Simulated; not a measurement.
## Collinear magnetic orders of Sr2YIrO6

A self-consistent run ends on one state, which hangs on the start. Several orders of Sr2YIrO6 are therefore started and their energies compared.

Program: an electronic-structure code. Level of theory: PBEsol with U = 2 eV on Ir d; plane-wave spin-polarised DFT, collinear, default PAW files, self-consistent single point. Results are calculated unless marked as measured.

### 1. The starting structure

The structure is monoclinic, space group P2_1/c (No. 14). The conventional cell has a = 5.825 Å, b = 5.880 Å, c = 10.084 Å, α = 90.00°, β = 124.90°, γ = 90.00°. Sr has 10 O at 2.56 to 3.31 Å nearest. Y has 6 O at 2.23 to 2.24 Å nearest. Ir has 6 O at 1.99 Å nearest. Nearest to O lie 1 Ir at 1.99 Å and 1 Y at 2.23 Å and 4 Sr at 2.56 to 3.31 Å. Nearest to O lie 1 Ir at 1.99 Å and 1 Y at 2.24 Å and 3 Sr at 2.58 to 2.89 Å. Nearest to O lie 1 Ir at 1.99 Å and 1 Y at 2.24 Å and 3 Sr at 2.58 to 2.92 Å. Farther neighbours and most contacts between anions are not listed.

### 2. Order 1, typed as ferro ++

A self-consistent run from these starting moments shows which magnetic state they lead to.

All moments start parallel, the simplest order.

Contents of input.yaml:

```yaml
crystal:
  lattice:
    - [5.824886, 0.0, 0.0]
    - [0.0, 5.87991, 0.0]
    - [-5.76924, 0.0, 8.270439]
  atoms:
    - { symbol: Sr, position: [0.7413, 0.9641, 0.749209] }
    - { symbol: Sr, position: [0.2587, 0.4641, 0.750791] }
    - { symbol: Sr, position: [0.2587, 0.0359, 0.250791] }
    - { symbol: Sr, position: [0.7413, 0.5359, 0.249209] }
    - { symbol: "Y", position: [0.0, 0.5, 0.0] }
    - { symbol: "Y", position: [0.0, 0.0, 0.5] }
    - { symbol: Ir, position: [0.5, 0.0, 0.0], spin: 1.0 }
    - { symbol: Ir, position: [0.5, 0.5, 0.5], spin: 1.0 }
    - { symbol: O, position: [0.807183, 0.518149, 0.734753] }
    - { symbol: O, position: [0.192817, 0.018149, 0.765247] }
    - { symbol: O, position: [0.192817, 0.481851, 0.265247] }
    - { symbol: O, position: [0.807183, 0.981851, 0.234753] }
    - { symbol: O, position: [0.657048, 0.772219, 0.460586] }
    - { symbol: O, position: [0.342952, 0.272219, 0.039414] }
    - { symbol: O, position: [0.342952, 0.227781, 0.539414] }
    - { symbol: O, position: [0.657048, 0.727781, 0.960586] }
    - { symbol: O, position: [0.733891, 0.199585, 0.962542] }
    - { symbol: O, position: [0.266109, 0.699585, 0.537458] }
    - { symbol: O, position: [0.266109, 0.800415, 0.037458] }
    - { symbol: O, position: [0.733891, 0.300415, 0.462542] }
magnetization:
  spin_polarized: true
kpoints:
  mp_grid: { grid: [6, 6, 4] }
hamiltonian:
  xc: pbesol
  hubbard:
    sites: [{ species: Ir, l: d, u_eff: 2.0 }]
    projectors: ortho-atomic
scf:
  occupations: { method: fermi_dirac, width: 0.02 }
checkpoint:
  write: ground.run
  compress: false
  write_wavefunctions: false
  write_every: 100000
```

Launch:

```bash
$ dft run input.yaml --threads 32 --pin off --max-ram 143360MiB --backend cuda --events-out ev --progress --plain --runs-dir out
```

Numbers of over 12 decimals in the logs are rounded to 6 here.

The log of the run:

```text
Engine: dft, aarch64-unknown-linux-gnu
Pseudopotentials: kind: paw
Pseudopotential: Sr, paw, valence charge 10, recommended cutoff 420 eV (normal), Sr.paw
Pseudopotential: Y, paw, valence charge 11, recommended cutoff 420 eV (normal), Y.paw
Pseudopotential: Ir, paw, valence charge 17, recommended cutoff 420 eV (normal), Ir.paw
Pseudopotential: O, paw, valence charge 6, recommended cutoff 420 eV (normal), O.paw
Functional definition: PBEsol
  exchange = pbesol_x
  correlation = pbesol_c
concurrent solve slots: 28 of 32 are kept, ahead of what memory takes: no pass of the eigensolver takes more rounds on 28
[...]
Crystal: 20 atoms, lattice volume = 283.261 Å³
Basis set: ecut = 420 eV, 5507 PW (Γ)
Bands: 105, of which v1, the nominal top of the filled ones, is band 84 counted from 1 (83 counted from 0)
Symmetry: 4 space group operations
Space group: P21/c (ITA 14), of the structure as read, at distance tolerance 6.6e-5 Å
Magnetic group: BNS 14.75 (UNI 82), of the structure as read, at distance tolerance 6.6e-5 Å
k-points: 56 of 144
Non-local potential: Sr, projectors of the file, l = 0: 3, l = 1: 2, l = 2: 2
Non-local potential: Y, projectors of the file, l = 0: 3, l = 1: 2, l = 2: 2, l = 3: 1
Non-local potential: Ir, projectors of the file, l = 0: 3, l = 1: 2, l = 2: 2, l = 3: 1
Non-local potential: O, projectors of the file, l = 0: 2, l = 1: 2, l = 2: 1
PAW form: soft (Blöchl's): semilocal exchange-correlation on the pseudo side does not see the compensation charge
PAW frozen core: Sr, regenerated for the run's functional, and the local potential with it (the file was generated under x = pbe(κ = 0.804, μ = 0.219515), c = pbe(β = 0.066725))
PAW frozen core: Y, regenerated for the run's functional, and the local potential with it (the file was generated under x = pbe(κ = 0.804, μ = 0.219515), c = pbe(β = 0.066725))
PAW frozen core: Ir, regenerated for the run's functional, and the local potential with it (the file was generated under x = pbe(κ = 0.804, μ = 0.219515), c = pbe(β = 0.066725))
PAW frozen core: O, regenerated for the run's functional, and the local potential with it (the file was generated under x = pbe(κ = 0.804, μ = 0.219515), c = pbe(β = 0.066725))
PAW one-centre angular grid: Sr, 110 points (default); XC on 64 Gauss nodes
PAW one-centre angular grid: Y, 590 points (default); XC on 64 Gauss nodes
PAW one-centre angular grid: Ir, 590 points (default); XC on 64 Gauss nodes
[...]
Initial density: superposition of atomic densities (chi_scale 0.1, normalization cell, long waves kept (reshape's long-wave potential 0.01 eV rms))
Starting moments: Σ|m| = 2 μB on 2 of 20 sites
Initial wavefunctions: pseudopotential atomic-orbital guess
[...]
Functional: x = pbesol(κ = 0.804, μ = 0.123457), c = pbesol(β = 0.046)
SCF iter   1: F=—  HF=-51910.619632 eV  |F-HF|=—  |Δ(HF+E_count)|=         —  Δρ=4.88e-2 (↑4.27e-2 ↓4.88e-2)  dr2=4.67e1  dr2_m=5.47e-1  M=3.988 μB ∫|m|=4.046 μB  β_m=1.00  ethr=3.10e-3  ⟨swp⟩=7.8  Hψ=55405  notcnv=0  defer=403
preconditioner: auto → Kerker (q_TF=auto, 2.501 Å⁻¹)  [metal: Δε(μ)=0.021 eV  Ē_g=13.864 eV  σ=0.020 eV  W_gap=0.26  n_scr=66 (ndim 8)  ℏωp=26.1 eV  f_vac=0.000  D(μ)=4.32/eV (n_scr^D=20)]
spin=Collinear: Kerker preconditioning applied to the charge; magnetization (m = ρ↑ − ρ↓) channel mixes plain (no charge-response kernel on spin).
SCF iter   2: F=—  HF=-51906.001628 eV  |F-HF|=—  |Δ(HF+E_count)|=    4.62e0  Δρ=2.81e-2 (↑2.75e-2 ↓2.81e-2)  dr2=2.00e1  dr2_m=8.87e-3  M=4.000 μB ∫|m|=4.154 μB  β_m=1.00  ethr=3.10e-3  ⟨swp⟩=3.1  Hψ=19401  notcnv=0  defer=1420
[...]
SCF iter   8: F=—  HF=-51901.755563 eV  |F-HF|=—  |Δ(HF+E_count)|=   1.10e-2  Δρ=1.87e-3 (↑1.87e-3 ↓1.82e-3)  dr2=1.29e-3  dr2_m=8.37e-3  M=4.000 μB ∫|m|=4.110 μB  β_m=0.30  ethr=4.10e-6  ⟨swp⟩=2.0  Hψ=16097  notcnv=0  defer=1659
Mixer restart at iter 8: flushing history
spin-set hold released at iteration 8 (site moments contracting): the magnetisation degrees of freedom join the quasi-Newton model from the next iteration; the mixer history was flushed
SCF iter   9: F=—  HF=-51901.762063 eV  |F-HF|=—  |Δ(HF+E_count)|=   6.50e-3  Δρ=1.60e-3 (↑1.44e-3 ↓1.60e-3)  dr2=1.09e-3  dr2_m=5.64e-3  M=4.000 μB ∫|m|=4.111 μB  β_m=0.62  ethr=7.69e-7  ⟨swp⟩=1.9  Hψ=13439  notcnv=0  defer=1659
[...]
SCF iter  26: F=-51901.774047 eV  HF=-51901.774047 eV  |F-HF|=3.86e-10  |Δ(HF+E_count)|=   1.62e-8  Δρ=1.13e-6 (↑3.04e-7 ↓1.13e-6)  dr2=2.10e-9  dr2_m=7.78e-10  M=4.000 μB ∫|m|=4.112 μB  ethr=1.48e-11  ⟨swp⟩=1.0  Hψ=31762  notcnv=0
SCF 1 converged in 26 iterations: F = -51901.774047 eV  dr2 = 2.10e-9
  greatest PAW one-centre occupation: 1.000 electrons in one spin orbital (limit 2), on the Ir atom at site 7 (counted from 0), in its partial waves of l = 0
concurrent solve slots: 28 of 32 are kept, ahead of what memory takes: no pass of the eigensolver takes more rounds on 28
[...]
Starting moments: Σ|m| = 2 μB on 2 of 20 sites; this step starts from the density that it was given
[...]
SCF iter   1: F=—  HF=-51901.164735 eV  |F-HF|=—  |Δ(HF+E_count)|=         —  Δρ=1.09e-2 (↑1.01e-5 ↓1.09e-2)  dr2=1.25e-1  dr2_m=7.75e-2  M=3.998 μB ∫|m|=4.099 μB  ethr=5.95e-7  ⟨swp⟩=1.0  Hψ=92443  notcnv=0
preconditioner: auto → Kerker (q_TF=auto, 2.501 Å⁻¹)  [metal: Δε(μ)=0.007 eV  Ē_g=14.068 eV  σ=0.020 eV  W_gap=0.09  n_scr=66 (ndim 8)  ℏωp=26.1 eV  f_vac=0.000  D(μ)=5.41/eV (n_scr^D=34)]
spin=Collinear: Kerker preconditioning applied to the charge; magnetization (m = ρ↑ − ρ↓) channel mixes plain (no charge-response kernel on spin).
SCF iter   2: F=—  HF=-51901.767676 eV  |F-HF|=—  |Δ(HF+E_count)|=         —  Δρ=1.88e-3 (↑9.17e-4 ↓1.88e-3)  dr2=1.34e-2  dr2_m=1.07e-3  M=4.000 μB ∫|m|=4.113 μB  ethr=5.95e-7  ⟨swp⟩=1.0  Hψ=46065  notcnv=0
[...]
SCF iter   9: F=-51901.774047 eV  HF=-51901.774047 eV  |F-HF|=3.16e-9  |Δ(HF+E_count)|=  7.28e-12  Δρ=7.25e-7 (↑7.25e-7 ↓6.59e-7)  dr2=3.87e-9  dr2_m=2.41e-10  M=4.000 μB ∫|m|=4.112 μB  ethr=2.31e-12  ⟨swp⟩=1.0  Hψ=40007  notcnv=0
SCF 2 converged in 9 iterations: F = -51901.774047 eV  dr2 = 3.87e-9
an SCF from another whole filling of 2 corrected shells (4 electrons), with the run's symmetry operations kept, reached no lower state that the run goes on to. This is no proof of a minimum. Whole fillings of corrected shells: 1 of 1 tried, 0 with no close
concurrent solve slots: 28 of 32 are kept, ahead of what memory takes: no pass of the eigensolver takes more rounds on 28
[...]
iter 1 solved again at ethr=1.25e-12 eV; its pass at ethr=5.95e-7 eV (dr2=2.10e-9 eV) is discarded
[...]
SCF iter   5: F=-51901.774047 eV  HF=-51901.774047 eV  |F-HF|=5.17e-10  |Δ(HF+E_count)|=   4.50e-9  Δρ=4.21e-7 (↑4.21e-7 ↓2.74e-7)  dr2=6.74e-10  dr2_m=6.95e-11  M=4.000 μB ∫|m|=4.112 μB  ethr=5.95e-11  ⟨swp⟩=1.0  Hψ=25121  notcnv=0
an SCF along what the orbitals of the run's state read of its open shells (or to have them read: on a GPU, or by another smearing), with the run's symmetry operations kept, reached no lower state that the run goes on to. This is no proof of a minimum
[...]
Symmetry: 2 space group operations
k-points: 76 of 144
[...]
iter 1 solved again at ethr=1.25e-12 eV; its pass at ethr=5.95e-7 eV (dr2=2.10e-9 eV) is discarded
SCF iter   1: F=—  HF=-51901.774047 eV  |F-HF|=—  |Δ(HF+E_count)|=         —  Δρ=1.13e-6 (↑3.05e-7 ↓1.13e-6)  dr2=2.10e-9  dr2_m=7.78e-10  M=4.000 μB ∫|m|=4.112 μB  ethr=1.25e-12  ⟨swp⟩=1.0  Hψ=76401  notcnv=0
[...]
SCF iter   2: F=—  HF=-51901.774077 eV  |F-HF|=—  |Δ(HF+E_count)|=   3.05e-5  Δρ=1.57e-4 (↑9.97e-5 ↓1.57e-4)  dr2=2.14e-4  dr2_m=4.70e-6  M=4.000 μB ∫|m|=4.112 μB  ethr=5.95e-7  ⟨swp⟩=1.0  Hψ=42712  notcnv=0
SCF iter   3: F=—  HF=-51901.774048 eV  |F-HF|=—  |Δ(HF+E_count)|=   2.89e-5  Δρ=6.16e-5 (↑6.99e-6 ↓6.16e-5)  dr2=3.89e-5  dr2_m=2.13e-6  M=4.000 μB ∫|m|=4.112 μB  ethr=1.39e-7  ⟨swp⟩=1.0  Hψ=32528  notcnv=0
SCF iter   4: F=—  HF=-51901.774047 eV  |F-HF|=—  |Δ(HF+E_count)|=   1.53e-6  Δρ=7.55e-6 (↑3.23e-6 ↓7.55e-6)  dr2=6.36e-7  dr2_m=2.92e-8  M=4.000 μB ∫|m|=4.112 μB  ethr=2.58e-8  ⟨swp⟩=1.0  Hψ=32528  notcnv=0
SCF iter   5: F=—  HF=-51901.774047 eV  |F-HF|=—  |Δ(HF+E_count)|=   5.97e-8  Δρ=2.28e-6 (↑3.38e-7 ↓2.28e-6)  dr2=5.78e-8  dr2_m=3.02e-9  M=4.000 μB ∫|m|=4.112 μB  ethr=5.95e-11  ⟨swp⟩=1.0  Hψ=32528  notcnv=0
SCF iter   6: F=-51901.774047 eV  HF=-51901.774047 eV  |F-HF|=1.60e-10  |Δ(HF+E_count)|=   2.45e-9  Δρ=1.49e-7 (↑1.08e-7 ↓1.49e-7)  dr2=1.77e-10  dr2_m=5.73e-12  M=4.000 μB ∫|m|=4.112 μB  ethr=3.79e-11  ⟨swp⟩=1.0  Hψ=32528  notcnv=0
an SCF along what the orbitals of the run's state read of its open shells (or to have them read: on a GPU, or by another smearing), with 2 of the crystal's symmetry operations given up (76 k-points in place of 56), reached no lower state that the run goes on to. This is no proof of a minimum
SCF converged after 26 iterations
Magnetization: 4.0000 μB (86.0000 up, 82.0000 down)
Absolute magnetization: 4.1160 μB (∫|ρ↑−ρ↓|, with the PAW one-centre terms)
Spin contamination: 0.0087 ħ² per cell (⟨S²⟩ above its minimum at these occupations)
Per-site moments (μB) at R_I (Å): [(0.00584504, 1.056317), (0.00584504, 1.056317), (0.00584504, 1.056317), (0.00584504, 1.056317), (-0.0032778, 0.921410), (-0.0032778, 0.921410), (0.810445, 0.821363), (0.810445, 0.821363), (0.120383, 0.821905), (0.120383, 0.821905), (0.120383, 0.821905), (0.120383, 0.821905), (0.121108, 0.822192), (0.121108, 0.822192), (0.121108, 0.822192), (0.121108 [...]
Free energy (F): -51901.774047 eV
Harris-Foulkes:  -51901.774047 eV  (|F-HF|=3.86e-10)
Internal energy: -51901.766283 eV  (E = F + TS)
E sigma→0 (E₀):  -51901.770165 eV
Entropy (-TS):   -0.007764 eV (-0.388 meV/atom)
Fermi energy:    10.003467 eV
--- Per-component energies (eV) ---
  E_band       = -1038.888236
  E_kinetic    = 4918.010375
  E_local      = -11680.333663  (includes V_loc(G=0)·N_el)
  E_nonlocal   = 1645.410873
  E_hartree    = 4007.376345
  E_xc         = -2437.382058
  E_vxc        = -2763.878426  (∫ρ·V_xc dr)
  E_hubbard    = 3.347053  (on-site DFT+U / exact-exchange correction)
  E_vhub       = -7.036042  (the Hubbard potential's part of the band-sum identity)
  E_paw        = -36124.922957  (= ΣΔE_a)
  E_vpaw       = -1165.843905  (= ΣTr[D̂ρ^β])
  E_aug_tail   = 0.029270  (compensation charges beyond the density's cutoff)
  E_ewald      = -12235.090481
  E_core_change = 1.788960  (= ΣΔE_core)
  E_smearing   = -0.007764  (= −TS)
  E_closure    = -0.000000  (closes the sum)
  Σ components = -51901.774047   (vs F -51901.774047, Δ=0.00e0)
Occupation matrices written to <dir>
```

It took 44 s on 1 × NVIDIA GB200 with 32 threads of Arm Neoverse V2, shared host; peak memory 5.6 GiB.

Site moment by atom:

```
atom  site moment (μB)
 Sr1             0.006
 Sr2             0.006
 Sr3             0.006
 Sr4             0.006
  Y5            -0.003
  Y6            -0.003
 Ir7             0.810
 Ir8             0.810
  O9             0.120
 O10             0.120
 O11             0.120
 O12             0.120
 O13             0.121
 O14             0.121
 O15             0.121
 O16             0.121
 O17             0.127
 O18             0.127
 O19             0.127
 O20             0.127
```

The run ends ferromagnetic, with moments up to 0.810 μB.

[end of part 1 of 3]

[Logs and program files are shortened in this print: banners, set-up blocks, solver, clock and traceback lines can be left out without a mark of their own.]

[Logs are printed without paths, hosts, clocks, repeated set-up lines and the standing remarks that a program may print on its own settings, such as how far it seeks lower states.]

[Hosts, paths, dates, database ids (printed as entryN), source tags and the programs' standing remarks are cut or masked in the printed files.]

[Where a cell is said to come from a database of computed structures, the database is the Materials Project.]
